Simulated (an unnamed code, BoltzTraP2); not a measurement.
## ZnCdS2: deformation potentials from strained cells

Aim: how do the band edges of ZnCdS2 move and split under small strains? The cell was relaxed beforehand at this level; its volume lies 8.6 % under that of the starting entry.

Method: DFT LDA, scalar-relativistic, plane waves, PAW, in the unnamed code.

## (1) The structure

The structure is trigonal, space group P3m1 (No. 156). The conventional cell has a = 3.886 Å, b = 3.886 Å, c = 6.459 Å, α = 90.00°, β = 90.00°, γ = 120.00°. Zn has 4 S at 2.29 to 2.35 Å nearest. Nearest to Cd lie 4 S at 2.45 to 2.48 Å. Nearest to S lie 3 Zn at 2.35 Å and 1 Cd at 2.48 Å. S has 1 Zn at 2.29 Å and 3 Cd at 2.45 Å nearest. Farther neighbours and most contacts between anions are not listed.

## (2) Tighter thresholds

The runs that follow take small differences, which need a base closer to rest than an ordinary relaxation gives.

The input, input.yaml:

```yaml
crystal:
  lattice:
    - [3.8856697525, 0.0, 0.0]
    - [-1.9428348763, 3.3650887164, 0.0]
    - [0.0, 0.0, 6.458800889]
  atoms:
    - { symbol: Zn, position: [0.0, 0.0, 0.9991575297] }
    - { symbol: Cd, position: [0.3333333333, 0.6666666667, 0.5077092351] }
    - { symbol: S, position: [0.3333333333, 0.6666666667, 0.891733632] }
    - { symbol: S, position: [0.0, 0.0, 0.3533996031] }
kpoints:
  mp_grid: { grid: [9, 9, 4] }
hamiltonian:
  xc: lda
scf:
  occupations: { method: fixed }
output:
  forces: true
  stress: true
  eigenvalues: true
relax:
  adjacent_minimum: "off"
  f_tol: 0.001
  max_steps: 60
  cell: { stress_tol: 0.01 }
```

Command:

```
dft run input.yaml --threads 2 --pin off --max-ram 5120MiB --backend cpu --events-out ev --progress --plain --runs-dir out
```

Numbers of over 12 decimals in the logs are rounded to 6 here.

Log:

```text
Engine: dft, x86_64-unknown-linux-gnu
Pseudopotentials: kind: paw
Pseudopotential: Zn, paw, valence charge 12, recommended cutoff 420 eV (normal), Zn.paw
Pseudopotential: Cd, paw, valence charge 20, recommended cutoff 420 eV (normal), Cd.paw
Pseudopotential: S, paw, valence charge 6, recommended cutoff 420 eV (normal), S.paw
Functional definition: SPW92
  exchange = slater_x
  correlation = pw_c
[...]
cell:  # Å, volume = 84.4287 Å³
    - [3.885699, 2.8867762543980667e-11, 0]
    - [-1.942850, 3.365114, 0]
    - [0, -1.2130568708283457e-19, 6.456860]
  atoms:
    - { symbol: Zn, position: [0, -2.776222776316869e-17, 0.999103] }
    - { symbol: Cd, position: [0.333333, 0.666667, 0.507696] }
    - { symbol: S, position: [0.333333, 0.666667, 0.891733] }
    - { symbol: S, position: [0, -2.774722294197762e-17, 0.353467] }
[key lines of the parts left out:]
SCF converged after 6 iterations
Free energy (F): -13105.953899 eV
Fermi energy:    6.996344 eV
P = ⅓ Tr σ = 0.0002 GPa (0.002 kbar)
```

Run time: 14 s. Hardware: 2 threads of Intel Xeon 6975P-C (Granite Rapids), shared host; peak memory 0.42 GiB.

Little changed from the start: no atom moved by 0.005 Å and no cell edge by 0.1 %.

This step gave:

* free energy: -13105.9539 eV
* pressure: 2.06e-4 GPa
* energy per atom: -3276.4885 eV
* volume per atom: 21.11 Å³
* VBM k: 0, 0, 0
* CBM k: 0, 0, 0
* gap on the ground-state mesh: 1.298 eV
* direct gap on the ground-state mesh: 1.298 eV

## (3) Curvature at the band edges

The curvature is taken from levels at small steps around each extremum, in 13 directions and at two step lengths.

The input, input.yaml:

```yaml
crystal:
  lattice:
    - [3.8856990277, 0.0, 0.0]
    - [-1.9428495139, 3.3651140694, 0.0]
    - [0.0, 0.0, 6.4568597464]
  atoms:
    - { symbol: Zn, position: [0.0, 0.0, 0.9991034596] }
    - { symbol: Cd, position: [0.3333333333, 0.6666666667, 0.507696394] }
    - { symbol: S, position: [0.3333333333, 0.6666666667, 0.8917326509] }
    - { symbol: S, position: [0.0, 0.0, 0.3534674954] }
kpoints:
  mp_grid: { grid: [9, 9, 4] }
hamiltonian:
  xc: lda
scf:
  occupations: { method: gaussian, width: 0.01 }
  n_extra_bands: 10
output:
  eigenvalues: true
  eigenstates:
    kpoints:
      - [0.0, 0.0, 0.0]
      - [0.004947426, -0.002473713, 0.0]
      - [0.0, 0.004284596, 0.0]
      - [0.0, 0.0, 0.008221129]
      - [0.003498358, 0.001280488, 0.0]
      - [0.003498358, -0.004778846, 0.0]
      - [0.003498358, -0.001749179, 0.005813216]
      - [0.003498358, -0.001749179, -0.005813216]
      [... 98 more points cut here ...]
checkpoint:
  read: start.run
  write: ck
  compress: false
  write_wavefunctions: false
  write_every: 100000
```

Log:

```text
[...]
Crystal: 4 atoms, lattice volume = 84.429 Å³
Basis set: ecut = 420 eV, 1677 PW (Γ)
Bands: 32, of which v1, the nominal top of the filled ones, is band 22 counted from 1 (21 counted from 0)
Symmetry: 6 space group operations
[...]
k-points: 43 of 324 (time reversal used)
[...]
--- Band table (eV; the first three rows and the last of 43) ---
  k-point 0: bands = [... 18 lower, 5.8974, 6.7061, 6.9963, 6.9963, 8.2943, 9.8333, 13.0098, 13.0098, ... 6 higher]
  k-point 1: bands = [... 18 lower, 5.9948, 5.9948, 6.8761, 6.8761, 9.1852, 9.9738, 12.6686, 13.0785, ... 6 higher]
  k-point 2: bands = [... 18 lower, 6.1283, 6.1283, 6.7201, 6.7201, 9.6374, 10.3473, 12.2872, 13.1903, ... 6 higher]
  k-point 42: bands = [... 18 lower, 3.6072, 4.2297, 5.4171, 5.5492, 11.0395, 11.2124, 12.4423, 13.1374, ... 6 higher]
[key lines of the parts left out:]
SCF converged after 3 iterations
Free energy (F): -13105.953899 eV
Fermi energy:    7.645361 eV
```

It took 11 s on 2 threads; peak memory 0.43 GiB.

Numbers from this step:

| Item | Value |
| --- | --- |
| gap | 1.298 eV |
| least direct gap at the extrema | 1.298 eV |

Principal masses from central differences at 0.008 and 0.03 1/Å; none where several bands meet, where no mass tensor could be fitted or where the gap at the point is too small for a parabola. Band extrema:

```csv
band,point,k1,k2,k3,valleys in the zone,degeneracy,E - E_VBM (eV),direct gap there (eV),m1 (m_e),m2 (m_e),m3 (m_e),DOS mass of one valley (m_e),conductivity mass (m_e),non-parabolicity (1/eV)
conduction,Γ,0,0,0,1,1,1.298,1.298,0.133,0.143,0.143,0.139,0.139,-
valence,Γ,0,0,0,1,2,0,1.298,-,-,-,-,-,-
```

The refined gap is 1.298 eV, within a few meV of the value on the ground-state mesh.

## (4) Strained cell: uniform, +0.5 %

Uniform scaling of the cell gives the volume potentials and the stiffness against it.

The cell differs from the one that the last finished run ended in (a 3.886 → 3.905 Å, b 3.886 → 3.905 Å, c 6.457 → 6.489 Å).

The input, input.yaml:

```yaml
crystal:
  lattice:
    - [3.9051275228, 0.0, 0.0]
    - [-1.9525637614, 3.3819396398, 0.0]
    - [0.0, 0.0, 6.4891440451]
  atoms:
    - { symbol: Zn, position: [0.0, 0.0, 0.9991034596] }
    - { symbol: Cd, position: [0.3333333333, 0.6666666667, 0.507696394] }
    - { symbol: S, position: [0.3333333333, 0.6666666667, 0.8917326509] }
    - { symbol: S, position: [0.0, 0.0, 0.3534674954] }
kpoints:
  mp_grid: { grid: [6, 6, 4] }
hamiltonian:
  xc: lda
scf:
  occupations: { method: gaussian, width: 0.01 }
  n_extra_bands: 8
output:
  forces: true
  stress: true
  eigenvalues: true
  eigenstates: { kpoints: [[0.0, 0.0, 0.0], [0.0, 0.0, 0.0]] }
  write_potential: true
  volumetric_format: npy
relax:
  adjacent_minimum: "off"
  f_tol: 0.002
  max_steps: 30
```

Log:

```text
[...]
--- Relaxed structure (3 steps of the walk, 3 accepted, 0 SCFs on fresh bases) ---
  F+E_penalty+E_count = -13105.94620633 eV   max|allowed force component| = 1.339e-3 eV/Å
  atoms:
    - { symbol: Zn, position: [1.0033986664384193e-19, -2.7755575615628914e-17, 0.999511] }
    - { symbol: Cd, position: [0.333333, 0.666667, 0.507202] }
    - { symbol: S, position: [0.333333, 0.666667, 0.891492] }
    - { symbol: S, position: [0, -2.7755575615628914e-17, 0.353795] }
[key lines of the parts left out:]
SCF converged after 5 iterations
Free energy (F): -13105.946206 eV
Fermi energy:    7.407047 eV
P = ⅓ Tr σ = -1.0693 GPa (-10.693 kbar)
```

Elapsed: 7.2 s, on 2 threads; peak memory 0.4 GiB; 14 s of CPU time.

No atom moved by 0.005 Å in the relaxation.

From the run's Fermi level; bands 1 to 22 are filled. Levels at the listed points:

```csv
k1,k2,k3,band 20 (eV),band 21 (eV),band 22 (eV),band 23 (eV),band 24 (eV),band 25 (eV)
0,0,0,-0.9099,-0.628,-0.628,0.628,2.187,5.404
0,0,0,-0.9099,-0.628,-0.628,0.628,2.187,5.404
```

The pressure is -1.07 GPa.

## (5) Strained cell: uniform, -0.5 %

The opposite sign, so that central differences cancel the even orders.

The cell differs from the one that the last finished run ended in (a 3.905 → 3.866 Å, b 3.905 → 3.866 Å, c 6.489 → 6.425 Å).

Changes to input.yaml since step 4:

```diff
@@ -2,5 +2,5 @@
   lattice:
-    - [3.9051275228, 0.0, 0.0]
-    - [-1.9525637614, 3.3819396398, 0.0]
-    - [0.0, 0.0, 6.4891440451]
+    - [3.8662705325, 0.0, 0.0]
+    - [-1.9331352663, 3.3482884991, 0.0]
+    - [0.0, 0.0, 6.4245754477]
   atoms:
```

Log:

```text
[...]
Crystal: 4 atoms, lattice volume = 83.169 Å³
Basis set: ecut = 420 eV, 1665 PW (Γ)
Bands: 30, of which v1, the nominal top of the filled ones, is band 22 counted from 1 (21 counted from 0)
Symmetry: 6 space group operations
[...]
k-points: 24 of 144 (time reversal used)
[...]
--- Relaxed structure (3 steps of the walk, 3 accepted, 0 SCFs on fresh bases) ---
  F+E_penalty+E_count = -13105.94591789 eV   max|allowed force component| = 1.191e-3 eV/Å
  atoms:
    - { symbol: Zn, position: [0, -2.7755575615628257e-17, 0.998693] }
    - { symbol: Cd, position: [0.333333, 0.666667, 0.508206] }
    - { symbol: S, position: [0.333333, 0.666667, 0.891984] }
    - { symbol: S, position: [0, -2.7755575615628353e-17, 0.353117] }
[key lines of the parts left out:]
SCF converged after 5 iterations
Free energy (F): -13105.945918 eV
Fermi energy:    7.890832 eV
P = ⅓ Tr σ = 1.1649 GPa (11.649 kbar)
```

Wall time 5.3 s (2 threads); peak memory 0.4 GiB.

No atom moved by 0.005 Å in the relaxation.

From the run's Fermi level; bands 1 to 22 are filled. Levels at the listed points:

```csv
k1,k2,k3,band 20 (eV),band 21 (eV),band 22 (eV),band 23 (eV),band 24 (eV),band 25 (eV)
0,0,0,-0.9688,-0.6692,-0.6692,0.6691,2.186,5.322
0,0,0,-0.9688,-0.6692,-0.6692,0.6691,2.186,5.322
```

The pressure is 1.16 GPa.

## (6) Strained cell: along x, +0.5 %

A stretch along x gives the potentials and stresses for that axis.

The cell differs from the one that the last finished run ended in (a 3.866 → 3.905 Å, b 3.866 → 3.891 Å, c 6.425 → 6.457 Å).

Changes to input.yaml since step 5:

```diff
@@ -2,5 +2,5 @@
   lattice:
-    - [3.8662705325, 0.0, 0.0]
-    - [-1.9331352663, 3.3482884991, 0.0]
-    - [0.0, 0.0, 6.4245754477]
+    - [3.9051275228, 0.0, 0.0]
+    - [-1.9525637614, 3.3651140694, 0.0]
+    - [0.0, 0.0, 6.4568597464]
   atoms:
```

Log:

```text
[...]
Crystal: 4 atoms, lattice volume = 84.851 Å³
Basis set: ecut = 420 eV, 1685 PW (Γ)
Bands: 30, of which v1, the nominal top of the filled ones, is band 22 counted from 1 (21 counted from 0)
Symmetry: 2 space group operations
[...]
k-points: 47 of 144 (time reversal used)
[...]
--- Relaxed structure (5 steps of the walk, 5 accepted, 0 SCFs on fresh bases) ---
  F+E_penalty+E_count = -13105.94982830 eV   max|allowed force component| = 7.748e-4 eV/Å
  atoms:
    - { symbol: Zn, position: [6.821906900789755e-5, 0.000136438, 0.999045] }
    - { symbol: Cd, position: [0.333430, 0.666861, 0.507252] }
    - { symbol: S, position: [0.333938, 0.667875, 0.891872] }
    - { symbol: S, position: [-0.000769571, -0.00153914, 0.353831] }
[key lines of the parts left out:]
SCF converged after 4 iterations
Free energy (F): -13105.949828 eV
Fermi energy:    7.570215 eV
P = ⅓ Tr σ = -0.3434 GPa (-3.434 kbar)
```

Run time: 20 s. Hardware: 2 threads; peak memory 0.44 GiB.

Step by step:

```csv
step,energy less that of the first step (eV),largest force component (eV/Å)
1,0.0000,0.0427
2,-0.0002,0.0160
3,-0.0002,0.0155
4,-0.0003,0.0008
5,-0.0003,0.0008
```

The run keeps the 2 symmetry operations that it works with, so distortions that break them were not tested.

The relaxed structure:

```xyz
4
Lattice="3.9051 0.0000 0.0000 -1.9526 3.3651 0.0000 0.0000 0.0000 6.4569" Properties=species:S:1:pos:R:3 pbc="T T T"
Zn    0.0000    0.0005    6.4507
Cd    0.0000    2.2441    3.2753
S     0.0000    2.2475    5.7587
S     0.0000   -0.0052    2.2846
```

From the run's Fermi level; bands 1 to 22 are filled. Levels at the listed points:

```csv
k1,k2,k3,band 20 (eV),band 21 (eV),band 22 (eV),band 23 (eV),band 24 (eV),band 25 (eV)
0,0,0,-0.9267,-0.6591,-0.6407,0.6407,2.166,5.34
0,0,0,-0.9267,-0.6591,-0.6407,0.6407,2.166,5.34
```

From the first step to the last the energy fell by 0.000 eV, and the largest move was 0.006 Å (S4).

## (7) Strained cell: along x, -0.5 %

The same strain reversed: the difference of the two runs gives the linear term.

The cell differs from the one that the last finished run ended in (a 3.905 → 3.866 Å, b 3.891 → 3.881 Å, γ 120.1 → 119.9°).

Changes to input.yaml since step 6:

```diff
@@ -2,4 +2,4 @@
   lattice:
-    - [3.9051275228, 0.0, 0.0]
-    - [-1.9525637614, 3.3651140694, 0.0]
+    - [3.8662705325, 0.0, 0.0]
+    - [-1.9331352663, 3.3651140694, 0.0]
     - [0.0, 0.0, 6.4568597464]
```

Log:

```text
[...]
Crystal: 4 atoms, lattice volume = 84.007 Å³
Basis set: ecut = 420 eV, 1677 PW (Γ)
Bands: 30, of which v1, the nominal top of the filled ones, is band 22 counted from 1 (21 counted from 0)
Symmetry: 2 space group operations
[...]
k-points: 47 of 144 (time reversal used)
[...]
--- Relaxed structure (5 steps of the walk, 5 accepted, 0 SCFs on fresh bases) ---
  F+E_penalty+E_count = -13105.94973021 eV   max|allowed force component| = 3.507e-4 eV/Å
  atoms:
    - { symbol: Zn, position: [-8.802099128687419e-5, -0.000176042, 0.999197] }
    - { symbol: Cd, position: [0.333256, 0.666512, 0.508142] }
    - { symbol: S, position: [0.332699, 0.665398, 0.891576] }
    - { symbol: S, position: [0.000799695, 0.00159939, 0.353085] }
[key lines of the parts left out:]
SCF converged after 3 iterations
Free energy (F): -13105.949730 eV
Fermi energy:    7.732545 eV
P = ⅓ Tr σ = 0.3672 GPa (3.672 kbar)
```

Run time: 19 s. Hardware: 2 threads; peak memory 0.44 GiB.

Relaxation path:

```csv
step,energy less that of the first step (eV),largest force component (eV/Å)
1,0.0000,0.0445
2,-0.0002,0.0168
3,-0.0003,0.0156
4,-0.0003,0.0004
5,-0.0003,0.0004
```

The run keeps the 2 symmetry operations that it works with, so distortions that break them were not tested.

Final coordinates:

```cif
data_structure
_symmetry_space_group_name_H-M 'P 1'
_symmetry_Int_Tables_number 1
_cell_length_a 3.8663
_cell_length_b 3.8809
_cell_length_c 6.4569
_cell_angle_alpha 90.000
_cell_angle_beta 90.000
_cell_angle_gamma 119.876
_cell_volume 84.01
loop_
_atom_site_label
_atom_site_type_symbol
_atom_site_fract_x
_atom_site_fract_y
_atom_site_fract_z
_atom_site_occupancy
Zn1 Zn 0.99991 0.99982 0.99920 1
Cd2 Cd 0.33326 0.66651 0.50814 1
S3 S 0.33270 0.66540 0.89158 1
S4 S 0.00080 0.00160 0.35309 1
```

From the run's Fermi level; bands 1 to 22 are filled. Levels at the listed points:

```csv
k1,k2,k3,band 20 (eV),band 21 (eV),band 22 (eV),band 23 (eV),band 24 (eV),band 25 (eV)
0,0,0,-0.9612,-0.6658,-0.6469,0.6469,2.199,5.332
0,0,0,-0.9612,-0.6658,-0.6469,0.6469,2.199,5.332
```

First to last step the energy falls by 0.000 eV; the largest move, 0.006 Å, is that of S4.

(Part 1 of 2 ends here.)

[Launcher and loader lines and one remark on files are left out of these logs.]

[Logs are printed without paths, hosts, clocks, repeated set-up lines and the standing remarks that a program may print on its own settings, such as how far it seeks lower states.]

[Hosts, paths, dates, database ids (printed as entryN), source tags and the programs' standing remarks are cut or masked in the printed files.]
